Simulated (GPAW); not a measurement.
# Bands by layer and vacuum level of bilayer T-CdBr2, part 2 of 3

Wanted: the bands by layer, the work function or ionisation potential, and valence spectra of bilayer T-CdBr2. Spin–orbit coupling is left out of the bands unless a step names it.

GPAW 26.7.0; DFT, PBEsol, PAW datasets of GPAW, plane waves, scalar-relativistic.

So far, gap on the k-mesh (eV): step 2 (relaxing the atoms) 3.07.

### Step 3. Layer-resolved bands, DOS and potential

This is the main run. States are solved along the surface zone's path and weighed by where they lie along the normal, since photoemission sees the top layers.

run.py reads:

```python
import json
import numpy as np
from ase import Atoms
from ase.parallel import paropen
from gpaw import GPAW, PW, FermiDirac, Mixer, MixerDif, setup_paths

setup_paths.insert(0, '.')
atoms = Atoms(['Br', 'Cd', 'Br', 'Br', 'Cd', 'Br'],
              cell=[[3.95, 0.0, 0.0], [-1.975, 3.4208, 0.0], [0.0, 0.0, 24.335]],
              scaled_positions=[[-1e-06, 1e-06, 0.693748], [0.333332, 0.666668, 0.629663], [0.666665, 0.333335, 0.565557], [0.333335, 0.666665, 0.434443], [0.666668, 0.333332, 0.370337], [1e-06, -1e-06, 0.306252]],
              pbc=(True, True, True))
params = dict(mode=PW(420),
              xc='PBEsol',
              kpts={'size': (12, 12, 1), 'gamma': True},
              occupations=FermiDirac(0.02),
              nbands=-11,
              maxiter=200,
              txt='gs.txt',
              mixer=Mixer(0.05, 8, 80))
atoms.calc = calc = GPAW(**params)
atoms.get_potential_energy()
ef = calc.get_fermi_level()
nk, ns = len(calc.get_ibz_k_points()), calc.get_number_of_spins()
out = dict(free=atoms.get_potential_energy(force_consistent=True), ef=ef, nel=calc.get_number_of_electrons(), cell=atoms.cell[:], frac=atoms.get_scaled_positions(wrap=False),
           eig=[[calc.get_eigenvalues(k, s) for k in range(nk)] for s in range(ns)], forces=atoms.get_forces(apply_constraint=False))
out['v'] = calc.get_electrostatic_potential().mean(axis=(0, 1))
out['site_potential'] = calc.get_atomic_electrostatic_potentials()
dos = calc.dos(shift_fermi_level=False)
e = ef + np.arange(-30, 12, 0.05)
out['e'], out['dos'] = e - ef, dos.raw_dos(e, width=0.12)
kpts = [[0.333333, 0.333333, 0.0], [0.316667, 0.316667, 0.0], [0.3, 0.3, 0.0], [0.283333, 0.283333, 0.0], ..., [0.35, 0.3, 0.0]]  # list cut here
bands = calc.fixed_density(kpts=kpts, symmetry='off', txt='bands.txt', convergence={'bands': -2})
out['band_e'] = [[bands.get_eigenvalues(k, s) for k in range(len(kpts))] for s in range(ns)]
bands.write('bands.gpw', mode='all')
with paropen('out.json', 'w') as f:
    json.dump(out, f, default=lambda a: a.tolist())
```

Launch:

```sh
gpaw-setup -f PBEsol Br > setup.log
gpaw-setup -f PBEsol Cd > setup.log
OMP_NUM_THREADS=1 mpirun -n 4 gpaw python run.py > run.log
```

Numbers of over 12 decimals in the logs are rounded to 6 here.

What it wrote:

```text
__  _  _
 | _ |_)|_||  |
 |__||  | ||/\| - 26.7.0

units:  Angstrom and eV
cores:  4
OpenMP: True

Versions:

Paths:

Git-hashes:

OMP_NUM_THREADS: 1

Environment variables:
  GPAW_CPUPY:          False
  GPAW_DEBUG:          False
  GPAW_MPI_BACKEND:    cgpaw
  GPAW_MPI_OPTIONS:    None
  GPAW_NO_C_EXTENSION: False
  GPAW_NO_GPU_MPI:     False
  GPAW_TRACE:          False
  GPAW_USE_GPUS:       False

Input parameters:
  mode=PW(ecut=420.0),
  kpts=MonkhorstPack(size=(12, 12, 1), gamma=True),
  maxiter=200,
  mixer=Pulay(name='pulay', nmaxold=8, beta=0.05, weight=80, sigma=0.015, g_ss=None),
  nbands=-11,
  occupations=Occupations(name='fermi-dirac', width=0.02, fixmagmom=False),
  xc=XC(name='PBEsol')

Diagonalizing LCAO Hamiltonian
Converting LCAO to pw mode

       Br
         Cd

             Br

         Br

             Cd

       Br

Atoms  # Å, Bohr magnetons
|   | symbol |         x |         y |         z |    initial magnetic moments |
|---|--------|-----------|-----------|-----------|-----------------------------|
| 0 |     Br | -0.000006 |  0.000003 | 16.882358 | ( 0.0000,  0.0000,  0.0000) |
| 1 |     Cd | -0.000008 |  2.280538 | 15.322849 | ( 0.0000,  0.0000,  0.0000) |
| 2 |     Br |  1.974990 |  1.140272 | 13.762830 | ( 0.0000,  0.0000,  0.0000) |
| 3 |     Br |  0.000010 |  2.280528 | 10.572170 | ( 0.0000,  0.0000,  0.0000) |
| 4 |     Cd |  1.975008 |  1.140262 |  9.012151 | ( 0.0000,  0.0000,  0.0000) |
| 5 |     Br |  0.000006 | -0.000003 |  7.452642 | ( 0.0000,  0.0000,  0.0000) |

Unit cell  # Å
| periodic |         x |        y |         z |   lengths |     angles |
|----------|-----------|----------|-----------|-----------|------------|
|      yes |  3.950000 | 0.000000 |  0.000000 |  3.950000 |  90.000000 |
|      yes | -1.975000 | 3.420800 |  0.000000 |  3.950000 |  90.000000 |
|      yes |  0.000000 | 0.000000 | 24.335000 | 24.335000 | 120.000003 |

Number of symmetries: 2
Symmetry operations  # r_c * U_cc + t_c -> r_c
|   | kind |            matrix            |
|---|------|------------------------------|
| 0 |  E   |  1, 0, 0,  0, 1, 0,  0, 0, 1 |
| 1 |  i   | -1, 0, 0,  0,-1, 0,  0, 0,-1 |

BZ-sampling:
  Number of BZ points: 144
  Number of IBZ points: 74

  Monkhorst-Pack size: [12, 12, 1]
  Monkhorst-Pack shift: [0.041667, 0.041667, 0.0]

K-points  # in reciprocal-cell coordinates
|     |                                coordinates |     weight |
|-----|--------------------------------------------|------------|
|   0 | ( -0.00000000,  -0.00000000,   0.00000000) | 0.00694444 |
|   1 | ( -0.00000000,   0.08333333,   0.00000000) | 0.01388889 |
|   2 | ( -0.00000000,   0.16666667,   0.00000000) | 0.01388889 |
|   3 | ( -0.00000000,   0.25000000,   0.00000000) | 0.01388889 |
|   4 | ( -0.00000000,   0.33333333,   0.00000000) | 0.01388889 |
|   5 | ( -0.00000000,   0.41666667,   0.00000000) | 0.01388889 |
|   6 | ( -0.00000000,   0.50000000,   0.00000000) | 0.00694444 |
|   7 | (  0.08333333,  -0.41666667,   0.00000000) | 0.01388889 |
|   8 | (  0.08333333,  -0.33333333,   0.00000000) | 0.01388889 |
|   9 | (  0.08333333,  -0.25000000,   0.00000000) | 0.01388889 |
| ... |                                            |            |
|  73 | (  0.50000000,   0.50000000,   0.00000000) | 0.00694444 |

Plane wave coefficients: 6537
Cutoff: 420.0 eV

Spin-components: 1 (collinear spins)
Bands:           37
Projectors:      32
Spin-degeneracy: 2
Datatype:        complex128

  Storage: CPU
  Wave functions: 286_372_896 bytes (71_593_224 per core)
  Projectors: 201_235_008 bytes (50_308_752 per core)

Parallelization:
  kpt:    4
  domain: 1
  band:   1

Density:
  Valence electrons: 52.0
  Components: 1
  Grid points: [ 20  20 120]
  Charge: 0.0  # |e|

Potential:
  Grid points: [ 20  20 120]

species:
  Br:
    name:    Bromine
    Z:       35.0
    valence: 7
    core:    28
    charge:  0.0  # [|e|]
    compensation charges:
      type: gauss
      rc: 0.35  # [Å]
      lmax: 2
    cutoffs:
      filter: 1.98  # [Å]
      core: 2.38  # [Å]
    projectors
    | kind |    occ | energy [eV] | rcut [Å] |
    |------|--------|-------------|----------|
    |   4s |  2.000 |     -20.120 |    1.111 |
    |   4p |  5.000 |      -7.856 |    1.111 |
    |    s |        |       7.091 |    1.111 |
    |    p |        |      19.355 |    1.111 |
    |    d |        |       0.000 |    1.111 |

    Using partial waves for Br as LCAO basis

  Cd:
    name:    Cadmium
    Z:       48.0
    valence: 12
    core:    36
    charge:  0.0  # [|e|]
    compensation charges:
      type: gauss
      rc: 0.38  # [Å]
      lmax: 2
    cutoffs:
      filter: 2.12  # [Å]
      core: 2.62  # [Å]
    projectors
    | kind |    occ | energy [eV] | rcut [Å] |
    |------|--------|-------------|----------|
    |   5s |  2.000 |      -5.696 |    1.191 |
    |   5p |  0.000 |      -1.145 |    1.228 |
    |   4d | 10.000 |     -11.735 |    1.164 |
    |    s |        |      21.516 |    1.191 |
    |    p |        |      26.066 |    1.228 |
    |    d |        |      15.476 |    1.164 |

    Using partial waves for Cd as LCAO basis

Reference energy: -587626.046954  # eV

eigensolver:
  PPCG
  Converge bands: occupied
  niter=2

density mixing:
  Pulay-Mixer
  Linear mixing parameters: 0.05
  Old densities: 8
  Fourier metric: weight=80, sigma=0.015

occupation numbers:
  Fermi-Dirac:
    width: 0.0200  # eV

poisson solver:
  ecut: 3360.0  # eV

xc functional:
  name: PBEsol with 2 nearest neighbor stencil

Initialization done in: 5.205 s

convergence criteria:
- Maximum [total energy] change in last 3 cyles: 0.0005 eV / valence electron
- Maximum integral of absolute [dens]ity change: 0.0001 electrons / valence electron
- Maximum integral of absolute [eigenst]ate change: 4e-08 eV^2 / valence electron
maximum number of iterations: 200

SCF iterations
|iter     |     time |      energy | eigst |  dens |
|---------|----------|-------------|-------|-------|
|iter:   1|       0s |  -15.880269 | -0.62 |       |
|iter:   2|       6s |  -15.699295 | -2.38 | -1.28 |
|iter:   3|      10s |  -15.135152 | -1.69 | -1.33 |
|iter:   4|      15s |  -15.098306 | -2.32 | -1.56 |
|iter:   5|      20s |  -15.054026 | -2.88 | -1.64 |
|iter:   6|      24s |  -15.064489 | -3.54 | -2.14 |
|iter:   7|      30s |  -15.047891c| -2.97 | -2.01 |
|iter:   8|      35s |  -15.048249c| -4.51 | -2.87 |
|iter:   9|      41s |  -15.047977c| -5.90 | -2.83 |
|iter:  10|      46s |  -15.047668c| -5.06 | -2.97 |
|iter:  11|      51s |  -15.047611c| -6.12 | -3.36 |
|iter:  12|      56s |  -15.047612c| -6.96 | -3.69 |
|iter:  13|      63s |  -15.047611c| -8.09c| -4.42c|

Converged in 13 steps
SCF loop duration: 67.920 s (5.225 s/step)
Energy contributions relative to reference atoms: (reference = -587626.046954)

Energy contributions:
  Kinetic:          47.952601
  Coulomb:         -43.366765
  Zero:              0.092310
  External:          0.000000
  Xc:              -19.725758
  Entropy:          -0.000000
  Spinorbit:         0.000000
  ----------------------------
  Free energy:     -15.047611
  Extrapolated:    -15.047611

dipole moment: (-0.000015, -0.000026, -0.000188)  # |e|*Ang

Fermi level: -0.767
Eigenvalues  # (at kpt = [-0.000, -0.000, 0.000])
| band index |      eig [eV] | occ [0-2] |
|------------|---------------|-----------|
|          0 |       -16.426 |     2.000 |
|        ... |               |           |
|         18 |        -3.097 |     2.000 |
|         19 |        -3.097 |     2.000 |
|         20 |        -3.034 |     2.000 |
|         21 |        -3.034 |     2.000 |
|         22 |        -2.615 |     2.000 |
|         23 |        -2.615 |     2.000 |
|         24 |        -2.557 |     2.000 |
|         25 |        -2.557 |     2.000 |
|         26 |         0.508 |     0.000 |
|         27 |         1.142 |     0.000 |
|         28 |         2.665 |     0.000 |
|         29 |         2.670 |     0.000 |
|         30 |         4.222 |     0.000 |
|         31 |         4.444 |     0.000 |
|         32 |         5.296 |     0.000 |
|         33 |         5.473 |     0.000 |
|        ... |               |           |
|         36 |         5.591 |     0.000 |

Gap: 3.065 eV
Transition (v -> c):
  (s=0, k=0, n=25, [-0.00, -0.00, 0.00]) -> (s=0, k=0, n=26, [-0.00, -0.00, 0.00])
No difference between direct/indirect transitions

Forces  # eV/Ang
|        x |        y |        z |
|----------|----------|----------|
|  0.00000 |  0.00000 |  0.01964 |  # Br   0
| -0.00001 |  0.00001 |  0.00292 |  # Cd   1
|  0.00000 | -0.00000 |  0.01955 |  # Br   2
| -0.00000 |  0.00000 | -0.01955 |  # Br   3
|  0.00001 | -0.00001 | -0.00292 |  # Cd   4
| -0.00000 | -0.00000 | -0.01964 |  # Br   5

Force computation time: 0.789  # s

timing:  # [seconds]
  Total:  204.049  # ━━━━━━━━━━━━━━━━━━━━━━━━━━━━━━━━━━━━━━━━━━━━━━━━━━━━━━━━
  Init:     4.791  # ━╸
  SCF:     67.920  # ━━━━━━━━━━━━━━━━━━╸
  Forces:   0.789  #

Max RSS: 445.914  # MiB
```

The job ended after 3.4 min (4 MPI ranks of Intel Xeon Platinum 8488C (Sapphire Rapids), shared host; 14 min of CPU time).

This step gave:

* Fermi energy: -0.7669 eV
* gap on the k-mesh: 3.065 eV
* ionisation potential, upper face: 7.124 eV
* ionisation potential, lower face: 7.124 eV

A(k,E), total over k along the path and E. Zero: valence-band maximum.

Ten even steps from '_' (0.0 eV⁻¹) to '@' (7.1 eV⁻¹), each cell a mean:
```
______________..::::__________::----::::::::::::::::..______
__________________..--::..::--::____..............__________
______________________::::::________________________________
----------------..______________..::::....__________..::----
______________..::::::......::::::....::::--::::::::::..____
____________________............____________......__________
________________________..__________________________________
____________________________________________________________
____________________________________________________________
____________________________________________________________
____________________..........______________________________
..::::::::::--==++**##%%%%%%##++++++++++++++++++==----::::..
****++++++****####%%@@@@@@@@@@@@%%++==------------==++++****
......--========##**==--::::--++********++====----::::......
----====--==**++::..__________..::--------====++++****++----
%%##**++++==::____________________..::--::....__....::==##%%
..::::....______....................__..::--------------::..
------------------::::::::::::::----------------------------
........________________________________....................
____________________________________________________________
____________________________________________________________
____________________________________________________________
```
Columns: k along the path (Å⁻¹) from 0 to 2.51; rows upwards: E (eV) from -5.91 to 6.38.

A(k,E), top over k along the path and E. Zero: valence-band maximum.

Values in eV⁻¹, 12 rows by 16 columns, each cell a mean:
```
0.06 0.07 0.08 0.13 0.36 0.45 0.18 0.33 0.52 0.51 0.50 0.50 0.51 0.39 0.11 0.06
0.40 0.35 0.36 0.35 0.17 0.16 0.40 0.27 0.12 0.18 0.14 0.09 0.08 0.09 0.22 0.39
0.25 0.30 0.29 0.30 0.47 0.48 0.35 0.41 0.52 0.47 0.52 0.56 0.55 0.55 0.43 0.26
0.03 0.03 0.03 0.03 0.04 0.13 0.28 0.21 0.06 0.04 0.04 0.06 0.08 0.05 0.03 0.03
0.02 0.03 0.03 0.03 0.03 0.04 0.05 0.05 0.04 0.03 0.03 0.03 0.03 0.03 0.03 0.02
0.06 0.06 0.07 0.08 0.10 0.14 0.19 0.17 0.12 0.10 0.10 0.09 0.09 0.08 0.06 0.06
0.89 0.83 0.84 1.01 1.21 1.62 1.86 1.79 1.37 0.96 0.92 0.93 0.93 0.93 0.90 0.90
0.37 0.69 0.89 1.09 1.20 0.77 0.47 0.57 1.03 1.26 1.06 1.00 0.99 0.94 0.63 0.37
1.35 1.08 0.87 0.49 0.15 0.12 0.12 0.12 0.13 0.34 0.57 0.48 0.35 0.48 1.00 1.35
0.59 0.59 0.58 0.56 0.55 0.53 0.53 0.53 0.54 0.56 0.58 0.71 0.83 0.79 0.65 0.59
0.09 0.09 0.07 0.05 0.04 0.04 0.04 0.04 0.04 0.05 0.07 0.10 0.12 0.12 0.10 0.09
0.02 0.02 0.02 0.02 0.01 0.01 0.01 0.01 0.01 0.02 0.02 0.02 0.02 0.02 0.02 0.02
```
Columns: k along the path (Å⁻¹) from 0 to 2.51; rows upwards: E (eV) from -5.91 to 6.38.

(Part 2 of 3 ends here.)

[Logs are printed without paths, hosts, clocks, repeated set-up lines and the standing remarks that a program may print on its own settings, such as how far it seeks lower states.]

[Hosts, paths, dates, database ids (printed as entryN), source tags and the programs' standing remarks are cut or masked in the printed files.]

[Maps of the electrostatic potential energy from the unnamed code leave out the sawtooth potential of an applied field or a dipole correction, so their vacuum need not be flat; work functions include it.]
